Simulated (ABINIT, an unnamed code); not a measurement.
# Excitons of LiH (Fm-3m): kernels and approximations, part 3 of 3

Aim: follow the lowest exciton of LiH (Fm-3m) as the mesh is refined.

ABINIT 10.8.3.22 (patched build) and the unnamed code; PBE and many-body steps on it, plane waves. Known limits of the many-body steps: not at the basis limit; bindings not settled in the k mesh.

So far. Step 13 (Empty states on the mesh, 10×10×10 mesh, 16 bands): On this mesh the gap is 3.046 eV.

The database entry behind the starting cell differs from later determinations by our own check (the deuteride, about 0.2 % short), so it need not match the best structure at ambient conditions.

## Step 14: Denser, shifted k mesh (10×10×10)

This step: Bethe-Salpeter equation on PBE with a scissors shift, plane waves, norm-conserving pseudopotentials.

The input, run.abi:

```
acell 3*1.0 Angstrom
rprim 
  0.000000000000 2.036750000000 2.036750000000
  2.036750000000 -0.000000000000 2.036750000000
  2.036750000000 2.036750000000 -0.000000000000
ntypat 2
znucl 3 1
natom 2
typat 1 2
xred 
  0.000000000000 0.000000000000 0.000000000000
  0.500000000000 0.500000000000 0.500000000000
pp_dirpath "pseudos"
pseudos "Li.upf, H.upf"
ecut 33
ngkpt 10 10 10
nshiftk 1
shiftk 0.11 0.21 0.31
kptopt 3
chksymbreak 0
istwfk *1
occopt 1
irdwfk 1
optdriver 99
bs_calctype 1
mbpt_sciss 1.813 eV
bs_loband 1
nband 4
bs_exchange_term 1
bs_coulomb_term 21
bs_coupling 0
bs_algorithm 2
bs_freq_mesh 0 11 0.1 eV
zcut 0.15 eV
ecuteps 3
ecutwfn 16.5
inclvkb 2
mdf_epsinf 4.3
irdden 1
bs_haydock_niter 300
bs_haydock_tol -0.02 0
indata_prefix "in"
outdata_prefix "out"
tmpdata_prefix "tmp"
```

Started as:

```sh
abinit run.abi > log
```

Numbers of over 12 decimals in the logs are rounded to 6 here.

What it wrote:

```text
.Version 10.8.3.22 of ABINIT. v10.8.2 released Aug 2026.

 Symmetries : space group Fm -3 m (#225); Bravais cF (face-center cubic)
[... echo of the input left out ...]
== DATASET  1 ==================================================================
-   mpi_nproc: 1, omp_nthreads: -1 (-1 if OMP is not activated)

--- !DatasetInfo
iteration_state: {dtset: 1, }
dimensions: {natom: 2, nkpt: 1000, mband: 4, nsppol: 1, nspinor: 1, nspden: 1, mpw: 378, }
cutoff_energies: {ecut:  16.5, pawecutdg:  -1.0, }
[...]
0.1000   4.2093   0.0037   3.4170   0.0014   3.9544   0.0025
   0.2000   4.2130   0.0074   3.4184   0.0028   3.9569   0.0050
[...]
0.8000   4.2892   0.0317   3.4463   0.0113   4.0073   0.0207
   0.9000   4.3118   0.0364   3.4543   0.0128   4.0220   0.0235

== END DATASET(S) ==============================================================
================================================================================

 -outvars: echo values of variables after computation  --------
           etotal      0.0000000000E+00
            nband           4
             nkpt        1000
          spgroup         225
 [... the other variables as echoed above ...]

 Calculation completed.
```

Numbers from this step:

| Property | Result |
| --- | --- |
| direct gap of the transition levels | 4.859 eV |
| transitions in the window | 4000 |
| Coulomb term of one mesh cell | 0.3710 eV |

## Step 15: Window without empty bands

run.abi, as its differences from that of step 14:

```diff
@@ -15,6 +15,6 @@
 ecut 33
-ngkpt 10 10 10
+ngkpt 6 6 6
 nshiftk 1
-shiftk 0.11 0.21 0.31
-kptopt 3
+shiftk 0 0 0
+kptopt 1
 chksymbreak 0
@@ -27,16 +27,13 @@
 bs_loband 1
-nband 4
+nband 2
 bs_exchange_term 1
-bs_coulomb_term 21
+bs_coulomb_term 11
 bs_coupling 0
-bs_algorithm 2
-bs_freq_mesh 0 11 0.1 eV
+bs_algorithm 1
+bs_freq_mesh 0 8 0.05 eV
 zcut 0.15 eV
-ecuteps 3
+ecuteps 4
 ecutwfn 16.5
 inclvkb 2
-mdf_epsinf 4.3
-irdden 1
-bs_haydock_niter 300
-bs_haydock_tol -0.02 0
+irdscr 1
 indata_prefix "in"
```

Started as:

```sh
abinit run.abi > log
```

What it wrote:

```text
.Version 10.8.3.22 of ABINIT. v10.8.2 released Aug 2026.

 Symmetries : space group Fm -3 m (#225); Bravais cF (face-center cubic)
================================================================================
 Values of the parameters that define the memory need of the present run
     intxc =       0    ionmov =       0      iscf =       7    lmnmax =       4
     lnmax =       4     mgfft =      20  mpssoang =       2    mqgrid =    3001
     natom =       2  nloc_mem =       1    nspden =       1   nspinor =       1
    nsppol =       1      nsym =      48    n1xccc =       0    ntypat =       2
    occopt =       1   xclevel =       2
-    mband =           2        mffmem =           1         mkmem =          16
       mpw =         375          nfft =        8000          nkpt =          16
================================================================================
  Rough estimation (10% accuracy) of disk space for files :
================================================================================

--------------------------------------------------------------------------------
------------- Echo of variables that govern the present computation ------------
--------------------------------------------------------------------------------
 -outvars: echo values of preprocessed input variables --------
            acell      1.8897261259E+00  1.8897261259E+00  1.8897261259E+00 Bohr

     bs_algorithm           1
     bs_freq_mesh      0.00000000E+00  2.93994577E-01  1.83746611E-03 Hartree
        bs_loband           1
      chksymbreak           0
             ecut      1.65000000E+01 Hartree
          ecuteps      4.00000000E+00 Hartree
          ecutwfn      1.65000000E+01 Hartree
-          fftalg         112
           irdscr           1
[...]
--- Pseudopotential description ------------------------------------------------
- Li Generated using ONCVPSP code by D. R. Hamann
-  3.00000   3.00000  171031                  znucl, zion, pspdat
12 -101130 1 -1 1944                          pspcod,pspxc,lmax,lloc,mmax
     nproj     2     2
  pspatm : epsatm=    2.74360059
         --- l  ekb(1:nproj) -->
[...]
1   -2.250661   -0.474685
 pspatm: atomic psp has been read  and splines computed

- H Generated using ONCVPSP code by D. R. Hamann
-  1.00000   1.00000  171031                  znucl, zion, pspdat
12 -101130 1 -1 1166                          pspcod,pspxc,lmax,lloc,mmax
     nproj     2     1
  pspatm : epsatm=    0.36186929
         --- l  ekb(1:nproj) -->
             0   -1.701123   -0.534484
             1   -0.503321
 pspatm: atomic psp has been read  and splines computed

   1.24218795E+01                                ecore*ucvol(ha*bohr**3)
--------------------------------------------------------------------------------

 ==== K-mesh for the wavefunctions ====
 Number of points in the irreducible wedge :    16
 Reduced coordinates and weights :

     1)     0.00000000E+00  0.00000000E+00  0.00000000E+00       0.00463
     2)     1.66666667E-01  0.00000000E+00  0.00000000E+00       0.03704
     3)     3.33333333E-01  0.00000000E+00  0.00000000E+00       0.03704
[...]
Together with 48 symmetry operations and time-reversal symmetry
 yields   216 points in the full Brillouin Zone.

 ==== Q-mesh for the screening function ====
 Number of points in the irreducible wedge :    16
 Reduced coordinates and weights :

[...]
15)    -3.33333333E-01  3.33333333E-01  1.66666667E-01       0.11111
    16)    -3.33333333E-01  5.00000000E-01  1.66666667E-01       0.05556

 Together with 48 symmetry operations and time-reversal symmetry
 yields   216 points in the full Brillouin Zone.

--- !ERROR
message: |
    BSp%nbnds cannot be smaller than homo
    while BSp%nbnds = 2 and Dtset%nelect =     4.00

--- from the log ---
BSp%nbnds cannot be smaller than homo
    while BSp%nbnds = 2 and Dtset%nelect =     4.00
```

Hardware: 1 MPI rank.

The run stopped with an error.

The program's words: BSp%nbnds cannot be smaller than homo while BSp%nbnds = 2 and Dtset%nelect =     4.00

The fault put into this input: window without empty bands.

## Step 16: The runs together

```csv
run,mesh,transitions,broadening (eV),direct gap (eV),lowest state (eV),binding (eV),mesh cell's term (eV),tallest peak (eV),height
excitons,6×6×6,864,0.15,4.835,4.190,0.645,0.635,7.30,12.1
triplet (no exchange term),6×6×6,864,0.15,4.835,4.177,0.658,0.635,-,-
beyond Tamm-Dancoff,6×6×6,864,0.15,4.835,4.190,0.645,0.635,7.30,11.9
RPA with local fields (no direct term),6×6×6,864,0.15,4.835,-,-,-,8.00,13.1
model screening,6×6×6,864,0.15,4.835,-,-,0.618,7.30,12.5
"denser, shifted k mesh (8×8×8)",8×8×8,2048,0.15,4.872,-,-,0.464,5.10,8.40
"denser, shifted k mesh (10×10×10)",10×10×10,4000,0.15,4.859,-,-,0.371,4.90,7.85
```

## Step 17: Results

| Property | Result |
| --- | --- |
| excitons | lowest state 4.190 eV (not settled in the k mesh) |
| triplet (no exchange term) | lowest state 4.177 eV (not settled in the k mesh) |
| beyond Tamm-Dancoff | lowest state 4.190 eV (not settled in the k mesh) |
| RPA with local fields (no direct term) | tallest peak 8.0 eV |
| model screening | tallest peak 7.3 eV |
| denser, shifted k mesh (8×8×8) | tallest peak 5.1 eV |
| denser, shifted k mesh (10×10×10) | tallest peak 4.9 eV |

**Reading.** On the 6×6×6 mesh the lowest exciton lies at 4.190 eV, 0.645 eV below the direct gap; one cell of the mesh carries a screened Coulomb term of 0.63 eV, so this binding is not shown settled. Triplet (no exchange term), against «excitons (6×6×6)»: the lowest state moves by −0.013 eV (keys changed: bs_exchange_term and bs_freq_mesh). Triplets are dark. Beyond Tamm-Dancoff, against «excitons (6×6×6)»: the lowest state stays within 0.01 eV (keys changed: bs_coupling and bs_freq_mesh). RPA with local fields (no direct term), against «excitons (6×6×6)»: the tallest peak goes from 7.30 eV to 8.00 eV (keys changed: bs_coulomb_term, bs_algorithm, bs_haydock_niter and bs_haydock_tol). Model screening, against «excitons (6×6×6)»: the tallest peak stays (keys changed: bs_coulomb_term, bs_algorithm, irdscr, mdf_epsinf, irdden, bs_haydock_niter and bs_haydock_tol). Denser, shifted k mesh (8×8×8), against «model screening (6×6×6)»: the tallest peak goes from 7.30 eV to 5.10 eV (keys changed: ngkpt, shiftk, kptopt and ecuteps). Denser, shifted k mesh (10×10×10), against «denser, shifted k mesh (8×8×8)»: the tallest peak goes from 5.10 eV to 4.90 eV (keys changed: ngkpt). For «beyond Tamm-Dancoff» the program prints the energy to 0.01 eV alone, so further digits and smaller shifts mean nothing. Lines within a few meV of each other can be one level split by numerical noise, or distinct levels. Screening is static and electronic alone, and only transitions inside the band window count.

[Paths, hosts, dates, memory and timing lines, banners, echoed tables and standing remarks are left out of the program output.]

[Logs are printed without paths, hosts, clocks, repeated set-up lines and the standing remarks that a program may print on its own settings, such as how far it seeks lower states.]

[Runs of the session that timed out or met a known fault of the program may be left out.]

[Hosts, paths, dates, database ids (printed as entryN), source tags and the programs' standing remarks are cut or masked in the printed files.]

[G0W0 gaps are taken among the corrected bands and points alone; a level outside them can change the order at an edge.]

[Where the unnamed code stands beside ABINIT at settings called matched, ABINIT's density can come from a denser mesh and the files from another edition; pairs whose starting gaps differed by over 0.03 eV were left out, so agreement reads better than it is.]
